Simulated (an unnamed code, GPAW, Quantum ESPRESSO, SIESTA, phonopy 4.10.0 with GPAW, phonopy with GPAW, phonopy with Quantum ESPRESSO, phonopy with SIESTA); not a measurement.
# MgS (F-43m): bases and programs for finite displacements, part 2 of 3

Aim: the phonons of MgS (F-43m) from the forces of several programs and bases.

Quantum ESPRESSO 7.5; DFT LDA, scalar-relativistic, plane waves, PseudoDojo norm-conserving pseudopotentials (first level; the others are named where they enter).

So far. Step 5 (From forces to phonons, Quantum ESPRESSO LDA (own cell)): The lowest mode on the 2×2×2 mesh, acoustic ones at Γ apart, lies at 79 cm⁻¹. Step 6 (Relaxing the cell, GPAW LDA): Little changed from the start: no atom moved by 0.005 Å and no cell edge by 0.1 %.

## (8) From forces to phonons, GPAW LDA (own cell)

Level of this step: DFT LDA, scalar-relativistic, plane waves, GPAW PAW setups (phonopy 4.10.0 with GPAW).

The input, phonons.py:

```python
import numpy as np
import phonopy

ph = phonopy.load('phonopy_disp.yaml', produce_fc=False, is_nac=False)
f = np.load('forces.npy')
ph.forces = f - f.mean(axis=1, keepdims=True)
ph.produce_force_constants()
ph.symmetrize_force_constants()
ph.run_mesh([2, 2, 2], is_gamma_center=True)
for q, w, x in zip(ph.mesh.qpoints, ph.mesh.weights, ph.mesh.frequencies):
    print('q', np.round(q, 4), 'weight', w, 'THz', np.round(x, 3))
ph.run_mesh([15, 15, 15], is_gamma_center=True)
ph.run_thermal_properties(temperatures=[100, 300], cutoff_frequency=0.05)
for t, F, S, C in zip(*ph.thermal_properties.thermal_properties):
    print(f'T {t:.0f} K  F {F:.3f} kJ/mol  S {S:.3f} J/K/mol  Cv {C:.3f} J/K/mol')
```

On the command line:

```console
python phonons.py
```

Log:

```text
q [0. 0. 0.] weight 1 THz [-0.    0.    0.   10.29 10.29 10.29]
q [-0.5  0.   0. ] weight 4 THz [ 2.358  2.358  8.215 10.223 10.223 10.394]
q [-0.5 -0.5  0. ] weight 3 THz [ 3.546  3.546  8.582 10.176 10.176 10.404]
T 100 K  F 8.344 kJ/mol  S 14.388 J/K/mol  Cv 21.400 J/K/mol
T 300 K  F 1.474 kJ/mol  S 51.668 J/K/mol  Cv 43.675 J/K/mol
```

Worked out from the results:

```
mean frequency                                                     : 247.2 cm⁻¹
highest optical zone-centre mode (no LO-TO term)                   : 343.2 cm⁻¹
lowest optical zone-centre mode                                    : 343.2 cm⁻¹
lowest mode on the q mesh (acoustic ones at the zone centre apart) : 78.67 cm⁻¹
zero-point energy per atom                                         : 45.97 meV
vibrational entropy at 300 K                                       : 25.85 J/(mol atoms K)
```

No LO-TO term; unit eigenvectors of the mass-weighted matrix. Modes at Γ, with each element's share of the kinetic energy:

```csv
mode,frequency (cm⁻¹),symmetry,Mg %,S %
1,0.0,T2,43,57
2,0.0,T2,43,57
3,0.0,T2,43,57
4,343.2,T2,57,43
5,343.2,T2,57,43
6,343.2,T2,57,43
```

Frequencies (cm⁻¹) at each irreducible wavevector; negative means imaginary. Frequencies by wavevector:

```csv
q (fractions),star,mode 1,mode 2,mode 3,mode 4,mode 5,mode 6
0 0 0,1,0,0,0,343.2,343.2,343.2
-0.5 0 0,4,78.67,78.67,274,341,341,346.7
-0.5 -0.5 0,3,118.3,118.3,286.2,339.4,339.4,347
```

Phonopy, no LO-TO term. Phonon branches along the path, in cm⁻¹:

```csv
point,branch 1,branch 2,branch 3,branch 4,branch 5,branch 6
Γ,0,0,0,343,343,343
halfway,84,84,191,342,342,353
X,118,118,286,339,339,347
halfway,115,138,282,329,339,356
U,107,171,270,316,340,363
jump to K,107,171,270,316,340,363
halfway,58,115,195,341,343,352
Γ,0,0,0,343,343,343
halfway,55,55,182,342,342,352
L,79,79,274,341,341,347
halfway,98,150,264,321,341,361
W,140,162,270,306,346,362
halfway,129,140,278,321,343,358
X,118,118,286,339,339,347
```

The phonon branches as a text plot (rows in cm⁻¹):

```
    357 |     ******  ************         *****   *************
    342 |********************************************************
    327 |              **    **                     ***       **
    312 |                ****                          *******
    296 |
    281 |           *****                        *           ****
    266 |          *     ***                    * ***********
    251 |         *         **                 *
    236 |        *            *
    220 |       *              *              *
    205 |                                    *
    190 |      *                *
    175 |                 ****   *          *           *
    160 |     *          *    *            *           * ****
    144 |               *         *                   *   ** *
    129 |    *        **       *          *          *   *  ****
    114 |         ********      *  *                   **      **
     99 |   *   **        ***    *       *         ****
     84 |      *             **     *            ****
     68 |  *  *                *  *     *    ****
     53 |   **                  ** *       **
     38 | **                      * ***   *
     23 | *                        **** **
      8 |*                           ***
         Γ           X  U|K            Γ         L        W     X
```

The phonon density of states has structure finer than the step of the table below, so its rows give means over 10 cm⁻¹, whole bins alone (the curve runs from -10 to 386 cm⁻¹). Peaks (cm⁻¹: height): Mg 104.5: 0.0123, 340.9: 0.0945, 353.3: 0.0424; S 104.5: 0.0146, 263.7: 0.0235, 340.9: 0.0781.

Phonopy on the run's constants, 17x17x17 mesh, Gaussian sigma 2.8 cm-1. The phonon density of states by wavenumber; means over each step; values in 1/cm⁻¹/cell:

```csv
wavenumber (cm⁻¹),Mg,S
0,2.5e-5,3.0e-5
10,1.0e-4,1.3e-4
20,2.8e-4,3.7e-4
30,8.4e-4,0.00110
40,0.00134,0.00175
50,0.00234,0.00303
60,0.00331,0.00423
70,0.00560,0.00707
80,0.00902,0.0112
90,0.0103,0.0126
100,0.0108,0.0129
110,0.0107,0.0125
120,0.00957,0.0111
130,0.00650,0.00777
140,0.00524,0.00674
150,0.00550,0.00739
160,0.00558,0.00796
170,0.00480,0.00702
180,0.00163,0.00251
190,0.00106,0.00182
200,0.00108,0.00196
210,0.00136,0.00253
220,0.00170,0.00340
230,0.00207,0.00442
240,0.00258,0.00607
250,0.00343,0.00957
260,0.00492,0.0192
270,0.00239,0.0148
280,2.3e-4,0.00399
290,6.3e-6,3.7e-4
300,3.2e-4,2.1e-5
310,0.00795,0.00127
320,0.0161,0.00460
330,0.0187,0.00916
340,0.0665,0.0536
350,0.0395,0.0247
360,0.0328,0.0187
370,0.00369,0.00229
380,1.1e-6,7.0e-7
```

Harmonic thermodynamic functions per atom, summed by phonopy over a mesh off the zone centre; melting is ignored. Thermodynamic functions:

```csv
T (K),F_vib (meV/atom),S (J/mol-atom/K),C_V (J/mol-atom/K)
0,45.97,0,0
50,45.63,2.202,4.422
100,43.23,7.205,10.7
200,30.28,17.55,18.83
300,7.6,25.85,21.84
400,-22.68,32.33,23.11
500,-58.98,37.56,23.74
600,-100.2,41.92,24.1
700,-145.7,45.66,24.32
800,-194.7,48.91,24.46
900,-246.9,51.8,24.56
1000,-302,54.39,24.63
```

The highest mode goes from 364.9 cm⁻¹ in the first level to 364.9 cm⁻¹, in a cell 0.1 % smaller.

## (9) The two compared: Quantum ESPRESSO LDA PseudoDojo 76 (own cell) and GPAW LDA 650 (own cell)

Modes are matched by rank at each shared wavevector, so modes of unlike symmetry can be paired where their order differs.

Worked out from the results:

```
root-mean-square difference             : 0.14 cm⁻¹
largest difference                      : 0.29 cm⁻¹
root-mean-square difference on the path : 0.1 cm⁻¹
largest difference on the path          : 0.3 cm⁻¹
```

The 12 of 15 modes that differ most. Frequencies side by side:

```csv
q (reciprocal lattice),mode,Quantum ESPRESSO LDA PseudoDojo 76 (own cell) (cm⁻¹),GPAW LDA 650 (own cell) (cm⁻¹)
0 0 0,4,343.4,343.2
0 0 0,5,343.4,343.2
0 0 0,6,343.4,343.2
-0.5 0 0,1,78.74,78.67
-0.5 0 0,3,273.8,274
-0.5 0 0,4,341.1,341
-0.5 0 0,5,341.1,341
-0.5 0 0,6,346.6,346.7
-0.5 -0.5 0,1,118.2,118.3
-0.5 -0.5 0,2,118.2,118.3
-0.5 -0.5 0,3,286.1,286.2
-0.5 -0.5 0,6,346.7,347
```

Lines: Quantum ESPRESSO LDA PseudoDojo 76 (own cell). Phonon branches along the path, in cm⁻¹:

```csv
point,branch 1,branch 2,branch 3,branch 4,branch 5,branch 6
Γ,0,0,0,343,343,343
halfway,84,84,190,342,342,353
X,118,118,286,340,340,347
halfway,115,138,281,328,340,355
U,107,171,270,315,340,363
K,107,171,270,315,340,363
halfway,58,115,195,341,343,352
Γ,0,0,0,343,343,343
halfway,55,55,182,342,342,352
L,79,79,274,341,341,347
halfway,98,150,264,321,341,361
W,140,162,270,306,346,362
halfway,129,140,278,320,343,357
X,118,118,286,340,340,347
```

The same for GPAW LDA 650 (own cell):

```csv
point,branch 1,branch 2,branch 3,branch 4,branch 5,branch 6
Γ,0,0,0,343,343,343
X,118,118,286,339,339,347
U,107,171,270,316,340,363
K,107,171,270,316,340,363
Γ,0,0,0,343,343,343
L,79,79,274,341,341,347
W,140,162,270,306,346,362
X,118,118,286,339,339,347
```

The first set of phonon branches as a text plot (rows in cm⁻¹):

```
    357 |     ******  ************         *****   *************
    342 |********************************************************
    327 |              **    **                     ***       **
    312 |                ****                          *******
    296 |
    281 |           *****                        *           ****
    266 |          *     ***                    * ***********
    251 |         *         **                 *
    236 |        *            *
    220 |       *              *              *
    205 |                                    *
    190 |      *                *
    175 |                 ****   *          *           *
    160 |     *          *    *            *           * ****
    144 |              **         *                   *   ** *
    129 |    *        *        *          *          *   *  ****
    114 |         ********      *  *                   **      **
     99 |   *   **        ***    *       *         ****
     84 |      *             **     *            ****
     68 |  *  *                *  *     *    ****
     53 |   **                  ** *       **
     38 | **                      * ***   *
     23 | *                        **** **
      8 |*                           ***
         Γ           X   K             Γ         L        W     X
```

Differences on the mesh leave out the acoustic modes at Γ and count each listed wavevector once.

The largest difference on the solved modes is 0.29 cm⁻¹, 0.079 % of the first level's highest frequency.

## (10) The level's own cell, SIESTA LDA DZP

A level has its own equilibrium cell, which is sought here; levels that aren't relaxed below take the first one's cell. Strictly confined atomic orbitals (DZP) keep the basis small; forces then carry an error of the basis and a ripple from the real-space grid.

This step: DFT LDA, numerical atomic orbitals (DZP), PseudoDojo norm-conserving pseudopotentials converted to PSML (SIESTA 5.4.2).

The input, relax.py:

```python
import os
import numpy as np
from ase.io import read, write
from ase.units import Rydberg
from ase.calculators.siesta import Siesta
from ase.calculators.siesta.parameters import Species
from ase.constraints import FixSymmetry
from ase.optimize import BFGS
from ase.filters import FrechetCellFilter

def calculator(label):
    return Siesta(label='siesta', directory=label, command='mpirun -n 4 siesta < PREFIX.fdf > PREFIX.out', xc='PW92', basis_set='DZP',
                  energy_shift=0.002 * Rydberg, mesh_cutoff=800 * Rydberg, spin='non-polarized', pseudo_path=os.path.abspath('pseudo'), symlink_pseudos=True,
                  species=[Species(symbol=e, basis_set='DZP', pseudopotential=e + '.psml') for e in ['Mg', 'S']],
                  fdf_arguments={'kgrid.MonkhorstPack': ['6 0 0 0.0', '0 6 0 0.0', '0 0 6 0.0'], 'SCF.DM.Tolerance': 1e-6, 'MaxSCFIterations': 200, 'SCF.MustConverge': True,
                                 'ElectronicTemperature': '0.01 eV', 'SCF.Mixer.Weight': 0.2, 'SCF.Mixer.History': 8, 'Diag.ParallelOverK': True,
                                 'Grid.CellSampling': ['0.5 0.5 0.0', '0.5 0.0 0.5', '0.0 0.5 0.5']})

atoms = read('POSCAR')
atoms.set_constraint(FixSymmetry(atoms, symprec=1e-3))
atoms.calc = calculator('relax')
opt = BFGS(FrechetCellFilter(atoms), trajectory='relax.traj')
if not opt.run(fmax=0.002, steps=80):
    raise RuntimeError('relaxation not converged')
print('cell', atoms.cell.cellpar().round(4), 'volume per atom', round(atoms.get_volume() / len(atoms), 4))
```

The input, POSCAR:

```
Mg S 
 1.0000000000000000
    -2.7982442999999995    0.0000000000000000    2.7982442999999990
     0.0000000000000000    2.7982442999999995    2.7982442999999990
    -2.7982442999999995    2.7982442999999995    0.0000000000000000
 Mg  S  
   1   1
Direct
 -0.0000000000000000  0.0000000000000000 -0.0000000000000000
  0.7500000000000001  0.7500000000000001  0.7499999999999998
```

On the command line:

```console
python relax.py
```

Log:

```text
[clock times left out]
Step          Energy          fmax
BFGS:    0    -1915.906356        0.359637
BFGS:    1    -1915.911389        0.293961
BFGS:    2    -1915.921836        0.012177
BFGS:    3    -1915.921855        0.000536
cell [ 4.0154  4.0154  4.0154 60.     60.     60.    ] volume per atom 22.8892
```

Hardware: 4 MPI ranks of Intel Xeon 6975P-C (Granite Rapids), shared host.

The steps of the relaxation:

```csv
step,energy less that of the first step (eV),largest force (eV/Å),volume (Å³)
1,0.0000,0.0001,43.82
2,-0.0050,0.0001,44.16
3,-0.0155,0.0002,45.71
4,-0.0155,0.0002,45.78
```

```csv
"conventional cell, symmetrised",before,after,change
a (Å),5.596,5.679,+1.5 %
b (Å),5.596,5.679,+1.5 %
c (Å),5.596,5.679,+1.5 %
volume (Å³/atom),21.91,22.89,+4.5 %
```

Final coordinates:

```
Mg S
1.0
    -2.83929    0.00000    2.83929
     0.00000    2.83929    2.83929
    -2.83929    2.83929    0.00000
Mg S
1 1
Cartesian
  0.0000 0.0000 0.0000
  -4.2589 4.2589 4.2589
```

Numbers from this step:

```yaml
volume_per_atom: 22.89 Å³
```

Its volume is 4.5 % above that of the first level, more than one functional should allow: the basis or the potentials of one of the two are at fault.

## (11) Forces on displaced supercells, SIESTA LDA DZP (own cell)

The input, forces.py:

```python
import os
import numpy as np
from ase.io import read, write
from ase.units import Rydberg
from ase.calculators.siesta import Siesta
from ase.calculators.siesta.parameters import Species
from glob import glob

def calculator(label):
    return Siesta(label='siesta', directory=label, command='mpirun -n 4 siesta < PREFIX.fdf > PREFIX.out', xc='PW92', basis_set='DZP',
                  energy_shift=0.002 * Rydberg, mesh_cutoff=800 * Rydberg, spin='non-polarized', pseudo_path=os.path.abspath('pseudo'), symlink_pseudos=True,
                  species=[Species(symbol=e, basis_set='DZP', pseudopotential=e + '.psml') for e in ['Mg', 'S']],
                  fdf_arguments={'kgrid.MonkhorstPack': ['3 0 0 0.0', '0 3 0 0.0', '0 0 3 0.0'], 'SCF.DM.Tolerance': 1e-6, 'MaxSCFIterations': 200, 'SCF.MustConverge': True,
                                 'ElectronicTemperature': '0.01 eV', 'SCF.Mixer.Weight': 0.2, 'SCF.Mixer.History': 8, 'Diag.ParallelOverK': True,
                                 'Grid.CellSampling': ['0.5 0.5 0.0', '0.5 0.0 0.5', '0.0 0.5 0.5']})

forces = []
for name in sorted(glob('POSCAR-*')):
    atoms = read(name, format='vasp')
    atoms.calc = calculator(name.replace('POSCAR', 'disp'))
    forces.append(atoms.get_forces())
    print(name, 'energy', round(atoms.get_potential_energy(), 6), 'eV  largest force', round(float(abs(forces[-1]).max()), 5), 'eV/A', flush=True)
np.save('forces.npy', np.array(forces))
```

The input, POSCAR:

```
Mg S 
 1.0000000000000000
    -2.8392949999999999    0.0000000000000000    2.8392949999999995
     0.0000000000000000    2.8392949999999968    2.8392949999999995
    -2.8392949999999995    2.8392949999999972    0.0000000000000000
 Mg  S  
   1   1
Direct
 -0.0000000000000000  0.0000000000000000  0.0000000000000000
  0.7500000000000001  0.7499999999999998  0.7500000000000000
```

The input, displace.py:

```python
import phonopy
from phonopy.interface.calculator import read_crystal_structure, write_supercells_with_displacements

cell, info = read_crystal_structure('POSCAR', interface_mode='vasp')
ph = phonopy.Phonopy(cell, supercell_matrix=[2, 2, 2], primitive_matrix='P')
ph.generate_displacements(distance=0.02)
write_supercells_with_displacements('vasp', ph.supercell, ph.supercells_with_displacements)
ph.save('phonopy_disp.yaml')
print(len(ph.supercells_with_displacements), 'displaced supercells of', len(ph.supercell), 'atoms')
```

On the command line:

```console
python displace.py
python forces.py
```

Log:

```text
POSCAR-001 energy -15327.373437 eV  largest force 0.09929 eV/A
POSCAR-002 energy -15327.373349 eV  largest force 0.10583 eV/A
```

Numbers from this step:

- net force left over, by displaced cell: 0.00133, 0.00118 eV/Å

The largest force components lie between 0.099 and 0.11 eV/Å.

(Continued in part 3 of 3.)

[Host names and launcher messages were left out of these logs when they were recorded.]

[Logs are printed without paths, hosts, clocks, repeated set-up lines and the standing remarks that a program may print on its own settings, such as how far it seeks lower states.]

[Hosts, paths, dates, database ids (printed as entryN), source tags and the programs' standing remarks are cut or masked in the printed files.]
